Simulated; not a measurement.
# CdSe (P6_3mc): Cd_i (6-fold void), q = −1, part 2 of 2

How does the lattice of CdSe (P6_3mc) respond to Cd_i (6-fold void) at charge −1, and which states lie at the filling edge? The model is a cell of 72 host atoms with 1 Cd put in.

Plane-wave PAW DFT, r2SCAN and PBEsol; relaxation and single points of a defect supercell at fixed charge in a uniform background.

So far: Starting point; Relaxation, r2SCAN.

## (3) Levels and charges at this geometry

Level of this step: plane-wave PAW DFT, r2SCAN; single point of a charged defect supercell on the structure relaxed with r2SCAN; PAW set soft_1.

The relaxed structure is kept and the sampling changed to a 2×2×2 shifted mesh. This run also reports how far each state near the gap is spread, and the spin density at the nuclei.

The sampling is now a 2×2×2 shifted mesh.

qm1_M1.point/input.yaml

```yaml
crystal:
  checkpoint: "../qm1_M1.relax.run"
  host: checkpoint
total_charge: -1
basis:
  ecutwfc: 500
  xc_grid: 2
hamiltonian:
  xc: r2scan
  pseudopotentials: { kind: paw, paw: { folder: soft_1 } }
kpoints:
  mp_grid: { grid: [2, 2, 2], shift: [0.5, 0.5, 0.5] }
magnetization:
  spin_polarized: true
  initial_magnetization: 1
  spin_locking: { lock_magnetization: hard }
scf:
  occupations: { method: fermi_dirac, width: 0.01 }
  max_iter: 60
output:
  forces: true
  eigenvalues: true
  charged_corrections:
    epsilon: [8.02, 8.02, 8.09]
    static_epsilon: [11.43, 11.43, 12.09]
    defect_position: [0.278183, 0.721817, 0.094]
  eigenstates: { localisation: true }
  populations: true
  efg: {}
checkpoint:
  read: "../qm1_M1.relax.run"
  write: "../qm1_M1.point.run"
  compress: false
  write_wavefunctions: false
  write_every: 100000
```

Command:

```
$ dft run input.yaml --threads 6 --pin off --max-ram 37683MiB --backend cuda --events-out ev --progress --plain --runs-dir out
```

Numbers of over 12 decimals in the logs are rounded to 6 here.

What it wrote:

```text
[...]
crystal.checkpoint: the structure is that of <dir>, a `relax` run, at its step 10: its result, under r2scan at a charge of -1 e; 73 atoms read, 0 with a starting moment; crystal.structure_sha256 for this input is
Cd: output.efg is read without spin–orbit coupling, which moves field gradients at and beside such atoms by some per cent and up to a factor of two; PAW files take it under magnetization.noncollinear and magnetization.spin_orbit
[...]
concurrent solve slots: 4 of 6 are kept, ahead of what memory takes: no pass of the eigensolver takes more rounds on 4
[...]
GPU FFT provider: cuFFT
GPU libraries: cuBLAS 13.8.2, cuFFT 12.4.0, cuSOLVER 12.3.4
Crystal: 73 atoms, lattice volume = 2079.577 Å³
Basis set: ecut = 500 eV, 52785 PW (Γ), exchange–correlation on 192×192×216 points (8 copies of the dense FFT grid, shifted against one another)
Bands: 791, of which v1, the nominal top of the filled ones, is band 659 counted from 1 (658 counted from 0)
Symmetry: 1 space group operations
[...]
k-points: 4 of 8 (time reversal used)
[...]
Stability of the state it starts from, as read at its close in the collinear treatment: not read, because the mixer in use, unlike msr1, does not test its closes by its own steps (another_mixer); its run was given moments
Starting moments: Σ|m| = 1 μB on 73 of 73 sites; this step starts from the density that it was given
[...]
GPU buffer pool allocated for 995328 grid points (all kernels)
[...]
SCF iter  11: F=-503182.156961 eV  HF=-503182.156961 eV  |F-HF|=4.02e-8  |Δ(HF+E_count)|=   9.61e-8  Δρ=4.63e-7 (↑4.63e-7 ↓4.55e-7)  dr2=1.43e-8  dr2_τ=7.33e-11  dr2_m=3.81e-10  M=1.000 μB ∫|m|=1.043 μB  ethr=3.89e-12  ⟨swp⟩=4.0  Hψ=17064  notcnv=0
SCF 1 converged in 11 iterations: F = -503182.156961 eV  dr2 = 1.43e-8
[...]
this state was not tested for a lower state beside it, because the mixer in use, unlike msr1, does not test its closes by its own steps (another_mixer; see scf.mixing.algorithm and scf.lower_state_search)
SCF converged after 11 iterations
Magnetization: 1.0000 μB (659.0000 up, 658.0000 down)
Absolute magnetization: 1.0352 μB (∫|ρ↑−ρ↓|, with the PAW one-centre terms)
[...]
Per-site moments (μB) at R_I (Å): [(0.00358529, 1.084590), (0.00528954, 1.090784), (0.0083727, 1.092606), [... 70 left out ...]
Free energy (F): -503182.156961 eV
[...]
Internal energy: -503182.156961 eV  (E = F + TS)
E sigma→0 (E₀):  -503182.156961 eV
Fermi energy:    8.995807 (↑ 9.341432, ↓ 8.513787) eV
[...]
--- Forces (eV/Å), atoms counted from 1 ---
  atom   1  Cd     0.00961334    -0.03408695     0.02312672
  atom   2  Cd    -0.02230079     0.00305991     0.01805355
  [... 6 atoms left out ...]
  atom   9  Cd    -0.01199696    -0.01866291     0.01286958
  atom  10  Cd    -0.02973947     0.00081300     0.03468490
  atom  11  Se     0.08845390     0.01257734    -0.10733785
  [... 6 atoms left out ...]
  atom  18  Cd    -0.02179755    -0.00092644     0.02271551
  [... 5 atoms left out ...]
  atom  24  Se     0.01971514    -0.00951326     0.02064056
  [... 8 atoms left out ...]
  atom  33  Cd     0.05712596    -0.02979188     0.00175568
  [... 7 atoms left out ...]
  atom  41  Cd     0.01290285     0.01970738     0.00066358
  atom  42  Cd    -0.01008002     0.01736417     0.03495116
  atom  43  Se     0.03596409    -0.06577036    -0.07974998
  [... 29 atoms left out ...]
  atom  73  Cd    -0.01768606     0.00454440     0.05214784
  max |Σ_I F_I| component: 9.71e-3 eV/Å
--- PAW observables at the nuclei: V_zz in 10²¹ V/m², potentials from the cell's mean, atoms counted from 1 ---
  [... 16 lines on atoms farther from the defect left out ...]
  atom   9  Cd V_zz =    -5.555886   η = 0.6674   by run symmetry: allowed
            electrostatic potential = -7704.181731 V   contact ρ = 1092717.323753 e/Å³   contact ρ_s (e/Å³): all electrons +1.078900, valence +1.075526
  atom  10  Cd V_zz =    -1.876431   η = 0.6891   by run symmetry: allowed
[...]
atom  11  Se V_zz =    +3.455793   η = 0.6150   by run symmetry: allowed
[...]
atom  18  Cd V_zz =    -1.815104   η = 0.7807   by run symmetry: allowed
[...]
atom  24  Se V_zz =    -1.494019   η = 0.2664   by run symmetry: allowed
[...]
atom  33  Cd V_zz =    -5.097080   η = 0.8932   by run symmetry: allowed
[...]
atom  41  Cd V_zz =    -5.512556   η = 0.7158   by run symmetry: allowed
[...]
atom  42  Cd V_zz =    -1.786659   η = 0.7299   by run symmetry: allowed
[...]
atom  43  Se V_zz =    +3.447652   η = 0.6336   by run symmetry: allowed
[...]
atom  73  Cd V_zz =    +1.307329   η = 0.2047   by run symmetry: allowed
[...]
F Makov-Payne    = n/a  (the rows are of the electrons' constant alone; dft place-levels tells what screens the charge)
[...]
--- Band table (eV; the first three rows and the last of 8) ---
[...]
[... further k-points left out ...]
--- Löwdin populations: 73 sites ---
  site symbol       q [e]    m [muB]
     0     Cd     18.7509     0.0130
     1     Cd     18.7529     0.0182
  [... 6 atoms left out ...]
     8     Cd     18.7895     0.0120
     9     Cd     18.7706     0.0161
    10     Se     17.1014     0.0113
  [... 6 atoms left out ...]
    17     Cd     18.7672     0.0131
  [... 5 atoms left out ...]
    23     Se     17.0956     0.0140
  [... 8 atoms left out ...]
    32     Cd     18.7847     0.0081
  [... 7 atoms left out ...]
    40     Cd     18.7896     0.0117
    41     Cd     18.7708     0.0162
    42     Se     17.1001     0.0114
  [... 29 atoms left out ...]
    72     Cd     19.5744     0.0636
  spilling = 0.005060 (of n_electrons = 1317.000000)
```

Elapsed: 79 s, on 1 × NVIDIA H100 80GB HBM3 with 6 threads of AMD EPYC 7R13 (Zen 3), shared host; peak memory 8.8 GiB.

Under r2SCAN at a 2×2×2 shifted mesh the largest force component on this structure is 0.11 eV/Å, so it isn't at rest in these settings.

From eigenstates.tsv, first k-point; energies on the run's zero. The participation number counts the atoms that a state is spread over, of 73; bands count from 0.

```tsv
spin	band	energy (eV)	occupation	participation	largest share on	share
down	652	6.389	1.00	45.8	Se72	0.04
down	653	6.413	1.00	47.6	Se23	0.03
down	654	6.425	1.00	49.9	Se39	0.04
down	655	6.566	1.00	51.3	Se56	0.03
down	656	6.610	1.00	50.6	Se71	0.03
down	657	8.203	1.00	8.9	Cd73	0.30
down	658	9.197	0.00	70.1	Cd73	0.03
down	659	9.638	0.00	56.3	Cd34	0.04
down	660	9.720	0.00	55.8	Cd10	0.04
down	661	9.925	0.00	45.7	Cd42	0.05
down	662	9.957	0.00	43.8	Cd9	0.07
up	653	6.405	1.00	47.6	Se23	0.03
up	654	6.417	1.00	49.9	Se39	0.04
up	655	6.558	1.00	51.3	Se56	0.03
up	656	6.602	1.00	50.6	Se71	0.03
up	657	8.162	1.00	8.8	Cd73	0.30
up	658	9.169	1.00	70.2	Cd73	0.02
up	659	9.616	0.00	56.8	Cd34	0.04
up	660	9.697	0.00	56.1	Cd10	0.04
up	661	9.903	0.00	46.3	Cd42	0.05
up	662	9.936	0.00	42.9	Cd9	0.08
up	663	10.042	0.00	58.2	Cd33	0.04
```

Löwdin populations of the atoms near the centre, and their excess over far atoms of the same element, which can also hold differences between inequivalent host sites (the log counts sites from 0):

```tsv
atom	distance from the centre (Å)	electrons	excess
Cd73	1.22	19.574	0.822
Cd41	2.58	18.790	0.037
Cd9	2.58	18.789	0.037
Cd18	2.59	18.767	0.015
Se24	2.68	17.096	-0.002
Se43	2.69	17.100	0.003
Se11	2.70	17.101	0.004
Cd42	3.97	18.771	0.018
```

The atoms' spheres hold 0.51 of the 1 μB, none over 0.04 μB.

Contact couplings A = (2/3) μ0 ge μB gN μN ρs / (2S h), for each element's most abundant magnetic isotope:

```tsv
atom	isotope	distance from the centre (Å)	contact spin density (e/Å³)	A (MHz)
Cd73	111Cd	1.22	7.33	-1034.7
Cd49	111Cd	6.64	1.86	-262.6
Cd54	111Cd	8.50	1.75	-246.4
Cd50	111Cd	7.30	1.75	-246.3
Cd62	111Cd	6.64	1.74	-245.8
Cd30	111Cd	6.63	1.72	-242.5
Cd53	111Cd	8.73	1.71	-241.0
Cd57	111Cd	5.92	1.71	-240.8
Cd25	111Cd	5.91	1.70	-239.4
Cd38	111Cd	7.91	1.65	-233.0
```

## (4) Single point on the relaxed structure, PBEsol

PBEsol on the same structure is run to see how far the result rests on the functional, though not on the errors that semilocal functionals share; the sampling changes too, to one point at (¼, ¼, ¼), so differences hold both changes.

The sampling is now one point at (¼, ¼, ¼).

qm1_M1.pbesol/input.yaml

```yaml
crystal:
  checkpoint: "../qm1_M1.relax.run"
  host: checkpoint
total_charge: -1
basis:
  ecutwfc: 420
  xc_grid: 2
hamiltonian:
  xc: pbesol
  pseudopotentials: { kind: paw, paw: { folder: soft_1 }, xc_functional: pbe }
kpoints:
  mp_grid: { grid: [1, 1, 1], shift: [0.25, 0.25, 0.25] }
magnetization:
  spin_polarized: true
  initial_magnetization: 1
  spin_locking: { lock_magnetization: hard }
scf:
  occupations: { method: fermi_dirac, width: 0.01 }
  max_iter: 60
output:
  forces: true
  eigenvalues: true
  charged_corrections:
    epsilon: [8.02, 8.02, 8.09]
    static_epsilon: [11.43, 11.43, 12.09]
    defect_position: [0.278183, 0.721817, 0.094]
checkpoint:
  write: "../qm1_M1.pbesol.run"
  compress: false
  write_wavefunctions: false
  write_every: 100000
```

What it wrote:

```text
[...]
GPU FFT provider: cuFFT
GPU libraries: cuBLAS 13.8.2, cuFFT 12.4.0, cuSOLVER 12.3.4
Crystal: 73 atoms, lattice volume = 2079.577 Å³
Basis set: ecut = 420 eV, 40691 PW (Γ), exchange–correlation on 180×180×192 points (8 copies of the dense FFT grid, shifted against one another)
Bands: 791, of which v1, the nominal top of the filled ones, is band 659 counted from 1 (658 counted from 0)
Symmetry: 1 space group operations
[...]
k-points: 1
[...]
Starting moments: Σ|m| = 1 μB on 73 of 73 sites
[...]
GPU buffer pool allocated for 777600 grid points (all kernels)
[...]
SCF iter   1: F=—  HF=-498137.565278 eV  |F-HF|=—  |Δ(HF+E_count)|=         —  Δρ=2.43e-2 (↑2.43e-2 ↓2.41e-2)  dr2=6.19e1  dr2_m=2.23e-2  M=1.000 μB ∫|m|=1.013 μB  β_m=0.30  ethr=3.10e-3  ⟨swp⟩=5.0  Hψ=5136  notcnv=0  defer=88
[...]
E sigma→0 (E₀):  -498115.939732 eV
Fermi energy:    8.854561 (↑ 9.056929, ↓ 8.481429) eV
[...]
--- Forces (eV/Å), atoms counted from 1 ---
  atom   1  Cd    -0.00112600    -0.00334806     0.00183463
  atom   2  Cd     0.00139330    -0.00239488    -0.00173569
  [... 6 atoms left out ...]
  atom   9  Cd    -0.00432315     0.00089851     0.00950717
  atom  10  Cd    -0.00209401     0.02560620    -0.00765871
  atom  11  Se     0.06055344     0.03534067    -0.04900493
  [... 6 atoms left out ...]
  atom  18  Cd     0.02443413    -0.01457143    -0.01134639
  [... 5 atoms left out ...]
  atom  24  Se     0.05660339    -0.03334091     0.05837069
  [... 8 atoms left out ...]
  atom  33  Cd     0.00680742    -0.00459299     0.00060756
  [... 7 atoms left out ...]
  atom  41  Cd    -0.00299656     0.00494806     0.00684885
  atom  42  Cd    -0.02137307    -0.00962355    -0.00977003
  atom  43  Se     0.00104374    -0.07524972    -0.04403538
  [... 29 atoms left out ...]
  atom  73  Cd     0.00410357    -0.00017182     0.01411249
  max |Σ_I F_I| component: 9.75e-5 eV/Å
[...]
--- Band table (eV) ---
[...]
[key lines of the parts left out:]
SCF converged after 12 iterations
Magnetization: 1.0000 μB (659.0000 up, 658.0000 down)
Free energy (F): -498115.939732 eV
```

Run time: 5.8 s. Hardware: 1 × NVIDIA H100 80GB HBM3 with 6 threads; peak memory 1.7 GiB; 9.6 s of CPU time.

Under PBEsol at one point at (¼, ¼, ¼) the largest force component on this structure is 0.08 eV/Å. Filled and empty levels lie 0.02 eV apart, against 0.03 eV under r2SCAN at the same k-points.

The atoms' spheres hold 0.51 of the 1 μB, none over 0.02 μB.

From the caveats of place-levels on the r2SCAN run of this state at a 2×2×2 shifted mesh, each cut to its opening words:

- charge −1 (1 μB): it parts from the run at its places by a charge that spreads by about 5.2 Å along one vector (2 Å or more is wide), by its potential at epsilon [8.02, 8.02, [...]
- charge −1 (1 μB): a band-filling correction moves a carrier to the host's band edge, which changes its energy by -1.211 eV
- charge −1 (1 μB): its displacements don't fall off away from the defect: farther atoms stand 0.05 Å off the host's places
- charge −1 (1 μB): its moments are held at its close (magnetization.spin_locking), by a field of 0.175 eV a Bohr magneton, and its energy and levels are of the state that this [...]
- charge −1 (1 μB): flagged: stability check not made

## (5) What came out

* charge: −1
* total moment: 1.00 μB, locked in the input
* energy gained in the first finished relaxation of this state as set up: 3.35 eV, from the start as set up
* largest displacement from the places given at the start (r2SCAN): 1.23 Å
* neighbours of Cd73 (r2SCAN): Cd 2.90, Cd 2.90, Cd 2.90, Se 2.97, Se 2.97, Se 2.97 Å
* states at the filling edge: highest filled above lowest empty

What this shows: At charge −1 the cell relaxes by 3.35 eV from its start (a figure that depends in part on that start) in its first finished relaxation; after the last one (r2SCAN) atoms stand up to 1.23 Å from the places given at the start. place-levels (r2SCAN) holds charge −1 at 1 μB, and puts (0/−1) at 1.11 eV (with band filling) (no change of the lowest state) above the valence top, with a gap of 1.10 eV. The energy fell by 3.354 eV from the randomly displaced start; against the sites as typed, Cd73 ends farthest off, by 1.23 Å, once the mean shift is taken out. Cd73 ends 1.22 Å from where it was put, so the defect's name tells the start alone. Under r2SCAN at a 2×2×2 shifted mesh the largest force component on this structure is 0.11 eV/Å, so it isn't at rest in these settings. Against a neutral run at the same places, place-levels reads the difference in charge as wide (5.17 Å where it is widest against the cell, wide from 1.95 Å); the carrier so read can be that of either run. Under r2SCAN at a 2×2×2 shifted mesh, the highest filled level lies above the lowest empty one, over k-points or spin channels, under a smearing of 0.01 eV. Under r2SCAN at a 2×2×2 shifted mesh, the place-levels run that reads this state adds a band-filling term of -1.21 eV, which it does where it finds carriers beyond a band edge of the host. Under r2SCAN the spin or a carrier reads as spread out; as far as it is, those hyperfine couplings shrink as the cell grows and aren't those of a centre alone. Limits: r2SCAN makes the gap too small and tends to spread out bound carriers; spin–orbit coupling, which can matter with heavy atoms, is left out; force components of up to 0.11 eV/Å remain in a run at the final settings.

[Logs are printed without paths, hosts, clocks, repeated set-up lines and the standing remarks that a program may print on its own settings, such as how far it seeks lower states.]

[Hosts, paths, dates, database ids (printed as entryN), source tags and the programs' standing remarks are cut or masked in the printed files.]

[A defect's name tells the site on which it was built; relaxed atoms can leave that site.]

[For some hosts the program warned that the k-mesh of the response run may be too coarse for force constants and the static dielectric constant; such warnings are not shown here.]
